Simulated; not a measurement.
# GaAs (F-43m): free strain along [111] against strain, fitted and tested on a withheld row

System: GaAs (F-43m), 1 Ga and 1 As in the cell. From the study “GaAs (F-43m): modes against biaxial strain in the (111) plane”.

Method: DFT PBE, scalar-relativistic, plane waves, PAW; PAW set soft_1. Settings shared by all rows: cutoff 420 eV, 12×12×12 k-mesh. Only the zone centre was solved, so an instability at another wavevector cannot show here.

Stress is positive in compression; energies are extrapolated to zero smearing, and E0 is that at rest; the edges not held and the atoms are relaxed in each cell.

Results; the value marked ? is withheld:

| strain (%) | free strain along [111] (%) |
| --- | --- |
| -4 | ? |
| -3 | 1.312 |
| -2 | 0.859 |
| -1 | 0.422 |
| 0 | 0.000 |
| 1 | -0.411 |
| 2 | -0.792 |
| 3 | -1.160 |
| 4 | -1.514 |

**Question.** Fit the rows given and predict the free strain along [111] at strain = -4 %.

**Law.** A free edge answers a strain in proportion at first, so a cubic holds the ratio and its change. In symbols, y = c0 + c1 x + c2 x² + c3 x³, both in %, with free strain along [111] in %.

**Fit.** Least squares on 8 rows gives c0 = -0.0011905, c1 = -0.4135, c2 = 0.0084643 and c3 = 1.1111e-4.

| strain (%) | computed | fit | computed − fit |
| --- | --- | --- | --- |
| -3 | 1.312 | 1.3125 | -0.0005 |
| -2 | 0.859 | 0.8588 | 0.0002 |
| -1 | 0.422 | 0.4207 | 0.0013 |
| 0 | 0.000 | -0.0012 | 0.0012 |
| 1 | -0.411 | -0.4061 | -0.0049 |
| 2 | -0.792 | -0.7934 | 0.0014 |
| 3 | -1.160 | -1.1625 | 0.0025 |
| 4 | -1.514 | -1.5127 | -0.0013 |

At zero strain the ratio is −c1 = 0.413, the biaxial relaxation ratio of this plane.

**Prediction.** At strain = -4 % the law predicts 1.7811 %. The computed value is 1.784 %, 0.0029 above the prediction (0.2 % of it). The row lies beyond the fitted rows, so this is an extrapolation. The miss is 1.3 times the rms residual of the fit, 0.0022.

Measured cost of this study's runs, whether or not they are used above (PBE, GaAs, 2 atoms, k-mesh 12×12×12, cutoff 420 eV), all on 4 threads of Arm Neoverse V2, shared host:

| run | runs | wall time |
| --- | --- | --- |
| cell relaxation | 10 | 3.2 to 18 s each |
| DFPT phonons | 9 | 11 to 34 s each |

[Hosts, paths, dates, database ids (printed as entryN), source tags and the programs' standing remarks are cut or masked in the printed files.]
